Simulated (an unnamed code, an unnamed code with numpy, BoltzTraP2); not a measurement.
## What limits the mobility in BP

Estimate the carrier mobilities of BP from masses, dielectric constants, phonons and deformation potentials. The cell was relaxed beforehand at this level; its volume lies 2.8 % under that of the starting entry.

Program: the unnamed code. Level of theory: DFT LDA, scalar-relativistic, plane waves, PAW. Results are calculated unless marked as measured.

## Step 1: Set-up

It takes space group P6_3mc (No. 186, hexagonal). The conventional cell has a = 3.158 Å, b = 3.158 Å, c = 5.241 Å, α = 90.00°, β = 90.00°, γ = 120.00°. Nearest to B lie 4 P at 1.94 to 1.96 Å. P has 4 B at 1.94 to 1.96 Å nearest. Farther neighbours are not listed.

## Step 2: Tighter thresholds

The runs that follow take small differences, which need a base closer to rest than an ordinary relaxation gives.

File input.yaml:

```yaml
crystal:
  lattice:
    - [3.1582631242, 0.0, 0.0]
    - [-1.5791315621, 2.7351360974, 0.0]
    - [0.0, 0.0, 5.2412266013]
  atoms:
    - { symbol: B, position: [0.6666666667, 0.3333333333, 0.5004740495] }
    - { symbol: B, position: [0.3333333333, 0.6666666667, 0.0004740495] }
    - { symbol: P, position: [0.6666666667, 0.3333333333, 0.8745259505] }
    - { symbol: P, position: [0.3333333333, 0.6666666667, 0.3745259505] }
kpoints:
  mp_grid: { grid: [12, 12, 6] }
hamiltonian:
  xc: lda
scf:
  occupations: { method: fixed }
output:
  forces: true
  stress: true
  eigenvalues: true
relax:
  adjacent_minimum: "off"
  f_tol: 0.001
  max_steps: 60
  cell: { stress_tol: 0.01 }
```

Started as:

```
$ dft run input.yaml --threads 2 --pin off --max-ram 5120MiB --backend cpu --events-out ev --progress --plain --runs-dir out
```

Numbers of over 12 decimals in the logs are rounded to 6 here.

The program printed:

```text
Engine: dft, x86_64-unknown-linux-gnu
Pseudopotentials: kind: paw
Pseudopotential: B, paw, valence charge 3, recommended cutoff 420 eV (normal), B.paw
Pseudopotential: P, paw, valence charge 5, recommended cutoff 420 eV (normal), P.paw
Functional definition: SPW92
  exchange = slater_x
  correlation = pw_c
Crystal: 4 atoms, lattice volume = 45.275 Å³
Basis set: ecut = 420 eV, 881 PW (Γ)
[...]
cell:  # Å, volume = 45.2752 Å³
    - [3.158263, 0.0, 0.0]
    - [-1.579132, 2.735136, 0.0]
    - [0.0, 0.0, 5.2412266013]
  atoms:
    - { symbol: B, position: [0.666667, 0.333333, 0.500474] }
    - { symbol: B, position: [0.333333, 0.666667, 0.0004740495] }
    - { symbol: P, position: [0.666667, 0.333333, 0.8745259505] }
    - { symbol: P, position: [0.333333, 0.666667, 0.374526] }
[key lines of the parts left out:]
SCF converged after 4 iterations
Free energy (F): -1753.236973 eV
Fermi energy:    9.808468 eV
P = ⅓ Tr σ = -0.0012 GPa (-0.012 kbar)
```

It took 4.7 s on 2 threads of Intel Xeon Platinum 8259CL at 2.50GHz (Skylake/Cascade Lake), shared host; peak memory 0.41 GiB; 8.9 s of CPU time.

Little changed from the start: no atom moved by 0.005 Å and no cell edge by 0.1 %.

Numbers from this step:

| Item | Value |
| --- | --- |
| free energy | -1753.2370 eV |
| pressure | -0.001240 GPa |
| energy per atom | -438.3092 eV |
| volume per atom | 11.32 Å³ |
| VBM k | 0, 0, 0 |
| CBM k | 0.3333, 0.3333, 0 |
| gap on the ground-state mesh | 0.7851 eV |
| direct gap on the ground-state mesh | 2.729 eV |

## Step 3: Effective masses

The curvature is taken from levels at small steps around each extremum, in 13 directions and at two step lengths.

input.yaml, the sections that differ from step 2:

```yaml
scf:
  occupations: { method: gaussian, width: 0.01 }
  n_extra_bands: 10
output:
  eigenvalues: true
  eigenstates:
    kpoints:
      - [0.333333333, 0.333333333, 0.0]
      - [0.337354559, 0.331322721, 0.0]
      - [0.333333333, 0.336815817, 0.0]
      - [0.333333333, 0.333333333, 0.006673337]
      - [0.336176769, 0.334374103, 0.0]
      - [0.336176769, 0.329449128, 0.0]
      - [0.336176769, 0.331911615, 0.004718762]
      - [0.336176769, 0.331911615, -0.004718762]
      [... 151 more points cut here ...]
checkpoint:
  read: start.run
  write: ck
  compress: false
  write_wavefunctions: false
  write_every: 100000
# crystal, kpoints, hamiltonian: as in step 2
# relax: removed
```

The program printed:

```text
[...]
Crystal: 4 atoms, lattice volume = 45.275 Å³
Basis set: ecut = 420 eV, 881 PW (Γ)
Bands: 18, of which v1, the nominal top of the filled ones, is band 8 counted from 1 (7 counted from 0)
Symmetry: 12 space group operations
[...]
k-points: 76 of 864 (time reversal used)
[...]
--- Band table (eV; the first three rows and the last of 76) ---
  k-point 0: bands = [... 4 lower, 7.6481, 9.3441, 9.8085, 9.8085, 12.5379, 12.5379, 13.0070, 13.1596, ... 6 higher]
  k-point 1: bands = [... 4 lower, 7.7478, 8.3866, 9.5708, 9.5708, 12.7592, 12.7592, 13.2180, 13.3893, ... 6 higher]
  k-point 2: bands = [... 4 lower, 8.0387, 8.0387, 9.0478, 9.0478, 13.2844, 13.2844, 13.3786, 13.6721, ... 6 higher]
  k-point 75: bands = [... 4 lower, 3.1047, 3.1047, 6.8895, 6.8895, 12.9768, 12.9768, 14.5477, 14.5477, ... 6 higher]
[key lines of the parts left out:]
SCF converged after 7 iterations
Free energy (F): -1753.236973 eV
Fermi energy:    10.201030 eV
```

Elapsed: 5.8 s, on 2 threads; peak memory 0.41 GiB; 11 s of CPU time.

This step gave:

```yaml
gap: 0.7851 eV
least_direct_gap_at_the_extrema: 2.729 eV
```

Principal masses from central differences at 0.008 and 0.03 1/Å; none where several bands meet, where no mass tensor could be fitted or where the gap at the point is too small for a parabola. Band extrema:

```csv
band,point,k1,k2,k3,valleys in the zone,degeneracy,E - E_VBM (eV),direct gap there (eV),m1 (m_e),m2 (m_e),m3 (m_e),DOS mass of one valley (m_e),conductivity mass (m_e),non-parabolicity (1/eV)
conduction,K,0.3333,0.3333,0,2,1,0.7851,5.743,0.244,0.419,0.419,0.35,0.338,-
conduction,M,0,-0.5,0,3,1,1.076,3.187,0.125,1.22,1.26,0.577,0.312,-
valence,Γ,0,0,0,1,2,0,2.729,-,-,-,-,-,-
```

The refined gap is 0.785 eV, within a few meV of the value on the ground-state mesh.

## Step 4: Deformation potentials

Levels of different cells share no zero. Differences between bands need none; single edges are taken against the potential at the nuclei.

This step: DFT LDA, scalar-relativistic, plane waves, PAW (unnamed code with numpy post-processing).

This step gave:

```yaml
modulus_for_uniform_scaling_voigt: 176.3 GPa
conduction_volume_potential: 5.608 eV, from the electrostatic potential at the nuclei
valence_volume_potential: 1.029 eV, from the electrostatic potential at the nuclei
longitudinal_constants: 427.6, 427.6, 481.8 GPa, along x, y and z of the run's Cartesian frame, ions relaxed
effective_acoustic_potentials: 5.35, 4.03 eV, electrons and holes, as the scattering model takes them: the volume part, with a shear part where a uniaxial potential or b and d were obtained; below cubic symmetry the r.m.s. over the strain directions that were run, each counted once
bulk_modulus: 176.3 GPa
volume_deformation_potential_of_the_gap: 4.579 eV, dE_gap/dlnV
pressure_coefficient_of_the_gap: -26.3 meV/GPa
```

Central differences at +-0.005; hydro per unit volume strain; mean over a degenerate set; potential at the nuclei: smooth potential under a Gaussian of 0.2 Å, mean over atoms; neither reference gives absolute potentials. Deformation, by row:

```csv
strain,band,point,kx (Å⁻¹),ky (Å⁻¹),kz (Å⁻¹),"dE/d(strain), from the electrostatic potential at the nuclei (eV)",the same from the deepest semicore band (eV),lowest branch less the mean (eV),highest branch less the mean (eV)
hydro,conduction,K,-1.326,0,0,5.608,-,-,-
hydro,conduction,M,-0.995,0.574,0,2.61,-,-,-
hydro,valence,Γ,0,0,0,1.029,-,0,0
xx,conduction,K,-1.326,0,0,7.068,-,-,-
xx,conduction,M,-0.995,0.574,0,4.77,-,-,-
xx,conduction,M,0,-1.149,0,-13.32,-,-,-
xx,valence,Γ,0,0,0,0.049,-,-4.851,4.851
zz,conduction,K,-1.326,0,0,2.706,-,-,-
zz,conduction,M,-0.995,0.574,0,10.36,-,-,-
zz,valence,Γ,0,0,0,2.982,-,0,0
```

One per cent more volume, by uniform scaling, moves the gap of 0.79 eV by +46 meV.

## Step 5: Zone-centre phonons and dielectric response

Polar scattering is set by the two dielectric constants and the longitudinal optical modes, which linear response at the zone centre gives.

This step: DFT LDA, scalar-relativistic, plane waves, PAW (unnamed code).

input.yaml, the sections that differ from step 3:

```yaml
scf:
  occupations: { method: fixed }
output:
  eigenvalues: true
phonons:
  method: dfpt
  dielectric: true
  rigid_motions: translations
# crystal, kpoints, hamiltonian: as in step 3
# checkpoint: removed
```

The program printed:

```text
[...]
Crystal: 4 atoms, lattice volume = 45.275 Å³
Basis set: ecut = 420 eV, 881 PW (Γ), exchange–correlation on 48×48×72 points (8 copies of the dense FFT grid, shifted against one another)
Bands: 12, of which v1, the nominal top of the filled ones, is band 8 counted from 1 (7 counted from 0)
Symmetry: 12 space group operations
k-points: 242 of 864 (irreducible under 2 space group operations, time reversal used)
[...]
optical modes at Γ + LO–TO along q̂ = [1.0000, 0.0000, 0.0000]:
      ω (cm⁻¹)  modes    IR ((D/Å)²/amu)
[...]
optical modes at Γ + LO–TO along q̂ = [0.0000, 1.0000, 0.0000]:
      ω (cm⁻¹)  modes    IR ((D/Å)²/amu)
[...]
optical modes at Γ + LO–TO along q̂ = [0.0000, 0.0000, 1.0000]:
      ω (cm⁻¹)  modes    IR ((D/Å)²/amu)
[...]
774.69      1             0.0000
        779.53      2             0.0000
        814.79      1             2.5623
        817.40      2             5.0345
[key lines of the parts left out:]
SCF converged after 7 iterations
Free energy (F): -1753.236973 eV
Fermi energy:    9.808467 eV
```

Elapsed: 61 s, on 2 threads; peak memory 0.86 GiB; 2 min of CPU time.

Numbers from this step:

```
point group : 6mm
```

ε∞:

```
8.98 0.00 0.00
0.00 8.98 0.00
0.00 0.00 9.47
```

ε₀ (ions relaxed, fixed cell):

```
9.16 0.00 0.00
0.00 9.16 0.00
0.00 0.00 9.65
```

Born charge (rows field, columns displacement) (e), principal values of the symmetric part by kind of site:

```csv
atom,atoms with these values,low,middle,high,mean
B1,2,-0.6671,-0.6612,-0.6612,-0.6632
P3,2,0.6612,0.6612,0.6671,0.6632
```

In full for B1:

```
-0.6612  0.0000  0.0000
 0.0000 -0.6612  0.0000
 0.0000  0.0000 -0.6671
```

Transverse modes. Infrared lines, with heights relative to the strongest:

| position (cm⁻¹) | label | IR intensity ((D/A)^2/amu), degenerate modes summed, relative |
| --- | --- | --- |
| 214 | E2 | 0.0 |
| 519 | B1 | 0.0 |
| 775 | B1 | 0.0 |
| 780 | E2 | 0.0 |
| 807 | A1 | 51 |
| 817 | E1 | 100 |

No LO-TO term; unit eigenvectors of the mass-weighted matrix. Modes at Γ, with each element's share of the kinetic energy:

| mode | frequency (cm⁻¹) | symmetry | B % | P % |
| --- | --- | --- | --- | --- |
| 1 | 0.0 | - | 26 | 74 |
| 2 | 0.0 | - | 26 | 74 |
| 3 | 0.0 | - | 26 | 74 |
| 4 | 213.5 | E2 | 24 | 76 |
| 5 | 213.5 | E2 | 24 | 76 |
| 6 | 519.3 | B1 | 0 | 100 |
| 7 | 774.7 | B1 | 100 | 0 |
| 8 | 779.5 | E2 | 76 | 24 |
| 9 | 779.5 | E2 | 76 | 24 |
| 10 | 806.9 | A1 | 74 | 26 |
| 11 | 817.4 | E1 | 74 | 26 |
| 12 | 817.4 | E1 | 74 | 26 |

Displacements in mode 4 (213.5 cm⁻¹), the largest set to 1:
```
B1   0.00  0.94  0.00
B2   0.00 -0.94  0.00
P3   0.00 -1.00  0.00
P4   0.00  1.00  0.00
```

Displacements in mode 10 (806.9 cm⁻¹), the largest set to 1:
```
B1   0.00  0.00  1.00
B2   0.00  0.00  1.00
P3   0.00  0.00 -0.35
P4   0.00  0.00 -0.35
```

The ions add only 0.18 to the dielectric constant, as the Born charges are small.

## Step 6: Polaron and mobility models

The masses and dielectric data now enter closed formulas: Feynman's polaron for polar coupling, and, with the potentials and the stiffness, relaxation times for acoustic, polar and impurity scattering.

This step: DFT LDA, scalar-relativistic, plane waves, PAW (unnamed code with numpy post-processing).

Numbers from this step:

| Quantity | Value |
| --- | --- |
| electron hydrogenic level | 53 meV, effective-mass donor or acceptor, conductivity mass and static constant |
| electron bohr radius | 14.6 Å |
| hole hydrogenic level | 70.9 meV, effective-mass donor or acceptor, conductivity mass and static constant |
| hole bohr radius | 10.9 Å |
| Fröhlich estimate of the gap shift | -3.2 meV, zero-point, weak-coupling estimate |
| Wannier exciton binding | 31.5, 30.3 meV, with eps_inf and with eps_static |

Parabolic valleys; elastic rates added, polar scattering with in-scattering (Rode's ladder). Electrons at 300 K, model:

| n = N_ionised (cm^-3) | mobility (cm²/Vs) | \|S\| (uV/K) | conductivity (S/cm) | power factor (uW/cm K²) |
| --- | --- | --- | --- | --- |
| 1.00e15 | 9190 | 976 | 1.47 | 1.4 |
| 1.00e16 | 6100 | 801 | 9.77 | 6.27 |
| 1.00e17 | 2450 | 637 | 39.3 | 16 |
| 1.00e18 | 729 | 470 | 117 | 25.8 |
| 1.00e19 | 285 | 271 | 456 | 33.4 |
| 1.00e20 | 138 | 97 | 2200 | 20.9 |

Parabolic valleys; elastic rates added, polar scattering with in-scattering (Rode's ladder). Holes at 300 K, model:

```
n = N_ionised (cm^-3)  mobility (cm²/Vs)  |S| (uV/K)  conductivity (S/cm)  power factor (uW/cm K²)
              1.00e15               7360        1014                 1.18                     1.21
              1.00e16               4930         838                 7.89                     5.54
              1.00e17               1960         673                 31.5                     14.3
              1.00e18                560         507                 89.7                     23.1
              1.00e19                204         311                  327                     31.6
              1.00e20                102         121                 1640                     23.9
```

Isotropic Froehlich model, one effective LO mode; binding, v, w, mass and radius near 0 K, while the mobility takes v and w at 300 K. Polarons, by row:

| carrier | Froehlich alpha | alpha hw (meV) | Feynman binding energy (meV) | v | w | model mass v²/w² (band masses) | radius (Å) | Hellwarth mobility at 300 K (cm²/Vs) |
| --- | --- | --- | --- | --- | --- | --- | --- | --- |
| electron | 0.0145 | 1.47 | 1.48 | 2.95 | 2.94 | 1 | 222 | 19000 |
| hole | 0.0168 | 1.71 | 1.72 | 2.95 | 2.94 | 1 | 177 | 12300 |

300 K, model. Mobility against carriers; values in cm²/Vs:

```
carriers (cm^-3)  electron, mobility  hole, mobility
          1.0e15                9190            7360
          1.0e16                6100            4930
          1.0e17                2450            1960
          1.0e18                 729             560
          1.0e19                 285             204
          1.0e20                 138             102
```

Models at n = N_ionised = 1e16 cm^-3; no intervalley or optical deformation scattering. Electron mobility against temperature; values in cm²/Vs:

| temperature (K) | Hellwarth polaron | acoustic | polar optical | impurity | total |
| --- | --- | --- | --- | --- | --- |
| 100 | 1.9e7 | 70600 | 1.8e8 | 9720 | 7380 |
| 150 | 5.4e5 | 38400 | 3.6e6 | 15400 | 8460 |
| 200 | 97000 | 25000 | 5.0e5 | 21600 | 8160 |
| 300 | 19000 | 13600 | 65500 | 35300 | 6100 |
| 400 | 8790 | 8830 | 21900 | 50400 | 4270 |
| 500 | 5600 | 6320 | 10900 | 66700 | 3090 |
| 700 | 3360 | 3810 | 4790 | 1.0e5 | 1870 |

Models at n = N_ionised = 1e16 cm^-3; no intervalley or optical deformation scattering. The hole mobility by temperature; values in cm²/Vs:

```csv
temperature (K),Hellwarth polaron,acoustic,polar optical,impurity,total
100,1.2e7,59300,1.1e8,7960,6060
150,3.4e5,32300,2.3e6,12700,7000
200,62400,21000,3.2e5,17900,6740
300,12300,11400,42200,29400,4930
400,5660,7410,14100,42100,3350
500,3600,5310,7020,55800,2370
700,2160,3200,3090,85700,1400
```

Formulas: α = (e²/4πε₀ħ)(1/ε∞ − 1/ε₀)√(m/2ħω) with the density-of-states mass of one valley; Feynman's variational v and w at temperature (Ōsaka), with Hellwarth's mobility on the conductivity mass; acoustic rate ∝ D² kT g(E)/C; Brooks–Herring impurities; elastic rates added at each energy, and the polar term solved with its in-scattering on Rode's ladder of energies E ± ħω; hydrogenic level 13.6 eV · m/ε₀² on the conductivity mass. The relaxation-time rows were computed again from the same inputs, since a first pass had left out the in-scattering and read low.

The models took:

| Quantity | Value |
| --- | --- |
| masses from | DFT LDA, scalar-relativistic, plane waves, PAW  |
| coupling from | DFT LDA, scalar-relativistic, plane waves, PAW  |
| ε∞ | 9.141  |
| ε static | 9.321  |
| LO energy | 101.9 meV, effective (Hellwarth-Biaggio B) |
| longitudinal modulus | 445.7 GPa |
| potential reference | electrostatic potential at the nuclei  |
| electron DOS mass | 0.35 m_e, one valley and band |
| electron conductivity mass | 0.338 m_e |
| electron valleys or bands | 2  |
| electron deformation potential | 5.35 eV (0.5 at least) |
| hole DOS mass | 0.472 m_e, one valley and band |
| hole conductivity mass | 0.453 m_e |
| hole valleys or bands | 2  |
| hole deformation potential | 4.03 eV (0.5 at least) |

## Step 7: Results

* electron polaron: α = 0.0145, binding 1.48 meV, Hellwarth mobility (polar modes) 19000 cm²/Vs at 300 K
* hole polaron: α = 0.0168, binding 1.72 meV, Hellwarth mobility (polar modes) 12300 cm²/Vs at 300 K
* electron mobility, model, 300 K, 1e17 cm⁻³: 2450 cm²/Vs
* hole mobility, model, 300 K, 1e17 cm⁻³: 1960 cm²/Vs
* electron hydrogenic level: 53 meV, effective-mass donor or acceptor, conductivity mass and static constant
* electron bohr radius: 14.6 Å
* hole hydrogenic level: 70.9 meV, effective-mass donor or acceptor, conductivity mass and static constant
* hole bohr radius: 10.9 Å
* Fröhlich estimate of the gap shift: -3.2 meV, zero-point, weak-coupling estimate
* Wannier exciton binding: 31.5, 30.3 meV, with eps_inf and with eps_static

The relaxation-time mobilities include in-scattering, computed again from the inputs after a first pass without it. Both carriers couple weakly to the polar modes (α under 1), and a band picture holds. Two models stand side by side: the polaron model dresses the carrier and counts polar modes alone, while the relaxation-time model keeps the bare mass and adds acoustic and impurity scattering, so their mobilities need not agree. Hellwarth's formula also reads low where kT is well under the phonon energy, by about 3kT/2ħω. For electrons at 300 K and 1e16 cm⁻³ the acoustic scattering limits the model's mobility. For holes at 300 K and 1e16 cm⁻³ the acoustic scattering limits the model's mobility. These are closed-form models on parabolic, isotropic bands, good for trends. They leave out intervalley, optical deformation and piezoelectric scattering, so where polar coupling is weak the mobilities can be several times too high, for holes up to ten times. Semilocal functionals usually give gaps that are too small, and light masses that are too light along with them.

[Launcher and loader lines and one remark on files are left out of these logs.]

[Logs are printed without paths, hosts, clocks, repeated set-up lines and the standing remarks that a program may print on its own settings, such as how far it seeks lower states.]

[Hosts, paths, dates, database ids (printed as entryN), source tags and the programs' standing remarks are cut or masked in the printed files.]
